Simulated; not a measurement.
## Predicting a coupling of EuGa2 from a short series in added charge

One exchange coupling of EuGa2 was computed for several values of added charge. Fit a simple law to all rows but one, and predict the row left out.

Calculated with an electronic-structure code; PBEsol with U = 6 eV on Eu f; plane-wave spin-polarised DFT, collinear, default PAW files, exchange couplings from one run's states.

**1. Starting point**

Symmetry: P6/mmm, No. 191, hexagonal system. Conventional cell: a = 4.345 Å, b = 4.345 Å, c = 4.520 Å, α = 90.00°, β = 90.00°, γ = 120.00°. Eu has 12 Ga at 3.38 Å nearest. Ga has 3 Ga at 2.51 Å and 6 Eu at 3.38 Å nearest. Farther neighbours are not listed.

**2. The reference run**

input.yaml reads:

```yaml
crystal:
  lattice:
    - [4.345, 0.0, 0.0]
    - [-2.1725, 3.7628803794, 0.0]
    - [0.0, 0.0, 4.52]
  atoms:
    - { symbol: Eu, position: [0.0, 0.0, 0.0], spin: 7.0 }
    - { symbol: Ga, position: [0.3333333333, 0.6666666667, 0.5] }
    - { symbol: Ga, position: [0.6666666667, 0.3333333333, 0.5] }
magnetization:
  spin_polarized: true
kpoints:
  mp_grid: { grid: [10, 10, 10] }
  band_path:
    path:
      - [0.0, 0.0, 0.0]
      - [0.5, 0.0, 0.0]
      - [0.3333333333, 0.3333333333, 0.0]
      - [0.0, 0.0, 0.0]
      - [0.0, 0.0, 0.5]
      - [0.5, 0.0, 0.5]
      - [0.3333333333, 0.3333333333, 0.5]
    npoints: 11
hamiltonian:
  xc: pbesol
  hubbard:
    sites: [{ species: Eu, l: f, u_eff: 6.0 }]
    projectors: ortho-atomic
scf:
  occupations: { method: fermi_dirac, width: 0.1 }
  lower_state_search: "off"
output:
  write_bands: true
  eigenstates:
    nscf_kmesh: { grid: [10, 10, 10] }
    top_band: c66
    exchange_couplings: { magnetic: [{ species: Eu }] }
checkpoint:
  read: ground.run
```

The run is started by

```
$ dft run input.yaml --threads 4 --pin off --max-ram 8192MiB --backend cpu --events-out ev --progress --plain --runs-dir out
```

Numbers of over 12 decimals in the logs are rounded to 6 here.

The log of the run:

```text
Engine: dft, aarch64-unknown-linux-gnu
Pseudopotentials: kind: paw
Pseudopotential: Eu, paw, valence charge 17, recommended cutoff 420 eV (normal), Eu.paw
Pseudopotential: Ga, paw, valence charge 13, recommended cutoff 420 eV (normal), Ga.paw
Functional definition: PBEsol
  exchange = pbesol_x
  correlation = pbesol_c
Crystal: 3 atoms, lattice volume = 73.901 Å³
Basis set: ecut = 420 eV, 1461 PW (Γ)
[...]
k-point 0 ↑: bands = [... 18 lower, 7.8223, 7.8628, 7.8628, 7.9056, 9.2995, 9.2995, 9.5169, 9.7469, ... 4 higher]
  k-point 1 ↑: bands = [... 18 lower, 7.8282, 7.8459, 7.8459, 7.9056, 8.6563, 9.3836, 9.3836, 10.5820, ... 4 higher]
  k-point 2 ↑: bands = [... 18 lower, 7.8068, 7.8442, 7.8442, 7.9056, 8.0095, 9.6208, 9.6208, 10.6866, ... 4 higher]
  k-point 83 ↓: bands = [... 18 lower, 9.3852, 13.3143, 13.9599, 14.9006, 15.3633, 16.0812, 16.5931, 16.7259, ... 4 higher]
Occupation matrices written to <dir>
[key lines of the parts left out:]
SCF converged after 2 iterations
Magnetization: 7.2614 μB (25.1307 up, 17.8693 down)
Free energy (F): -16152.135669 eV
Fermi energy:    9.498896 eV
```

The job ended after 5.4 min (4 threads of Arm Neoverse V1, shared host; peak memory 2.8 GiB; 21 min of CPU time).

The state is ferromagnetic, the couplings are taken by the formula for constrained moments, and E = −Σ J_ij e_i·e_j over ordered pairs of unit vectors. The series follows the Eu–Eu pairs at 4.52 Å that are the strongest in this run. The other runs add or remove electrons against a uniform background charge and converge the same order anew.

**3. The series**

| added electrons n (a cell) | J (meV) | mean-field temperature (K) | largest moment (μB) | cheapest rotation on the mesh | gap |
| --- | --- | --- | --- | --- | --- |
| -0.4 | 1.201 | 86.0 | 6.97 | not negative | none |
| -0.2 | ? | ? | ? | ? | ? |
| 0 | 0.9336 | 47.1 | 6.97 | not negative | none |
| +0.2 | 0.716 | 30.0 | 6.97 | not negative | none |
| +0.4 | 0.5067 | 22.2 | 6.98 | negative | none |

The cheapest rotation is the lowest energy of a small turn of the moments; a negative one marks a state that is not the lowest by its couplings. Wanted: J at added electrons n = -0.2.

**4. The fit**

J follows the band filling; over a short range a straight line is the first thing to try: |J| = a + b n.

| x = n | y = \|J\| | x − x̄ | y − ȳ | fit |
| --- | --- | --- | --- | --- |
| -0.4 | 1.201 | -0.45 | 0.362 | 1.228 |
| 0 | 0.9336 | -0.05 | 0.0943 | 0.8825 |
| 0.2 | 0.716 | 0.150 | -0.123 | 0.7097 |
| 0.4 | 0.5067 | 0.350 | -0.333 | 0.5369 |

With x̄ = 0.05 and ȳ = 0.8393, least squares gives b = Σ(x − x̄)(y − ȳ)/Σ(x − x̄)² = -0.8640 and a = ȳ − b x̄ = 0.8825. At x = -0.2 the line gives y = 1.055, so J = 1.06 meV.

**5. Outcome**

```yaml
j_predicted_by_the_fit: 1.06 meV
j_of_the_withheld_run: 1.11 meV
mean_field_temperature_of_the_withheld_run: 67.4 K
largest_moment_of_the_withheld_run: 6.98 μB
its_cheapest_rotation_and_gap: not negative, none
```

**Reading.** The fit predicts 1.06 meV, and the withheld run gave 1.11 meV: a miss of 4.9 %. The line holds the rows used within 6 % of J. The size of J changes by -0.86 meV for each added electron a cell. In 1 of the 5 runs the program gave no Tyablikov temperature (state not lowest). Where the cheapest rotation is negative the state is not the lowest by its own couplings, or nearly so, and the mean-field temperature can be that of another order; the fit is made on J alone.

Caveats: Leaving out the upper third of the empty bands moves the rigid couplings by up to 5.4 % in these runs, a measure of how firm the rows are. Doping is by a uniform background charge. Couplings of f moments are uncertain: rigid ones can be several times the constrained ones, and both can miss. Temperatures are mean-field values for classical spins, which lie above the model's own transition. Against total energies, these couplings put the other orders at 5.4 meV («antiferro q=(0,1/2,0) +−», self-consistent 5.2), 7.9 meV («antiferro q=(0,1/2,1/2) +−», self-consistent 8.3) and 8.0 meV («antiferro q=(0,0,1/2) +−», self-consistent 8.4) a magnetic atom above «ferro +» (free energies at a smearing of 0.1 eV; pairs out to 11.5 Å, the last 1 Å of which moves the sums by up to 0.28 meV; q in fractions of the reciprocal vectors of the smallest cell). The cell is a database entry; whether it is the phase that this substance takes at low temperature was not checked, so the results belong to this structure alone. Left out of this account: 1 Monte Carlo run that failed a check (kept pairs that miss the full mean field or do not join the spins in all directions, a cold end out of equilibrium, or a doubtful anisotropy). The program's own search for lower states was off in the run that this rests on. The 4f shell is half filled, so it carries no orbital moment to first order.

[Logs and program files are shortened in this print: banners, set-up blocks, solver, clock and traceback lines can be left out without a mark of their own.]

[Logs are printed without paths, hosts, clocks, repeated set-up lines and the standing remarks that a program may print on its own settings, such as how far it seeks lower states.]

[Hosts, paths, dates, database ids (printed as entryN), source tags and the programs' standing remarks are cut or masked in the printed files.]

[Where a cell is said to come from a database of computed structures, the database is the Materials Project.]
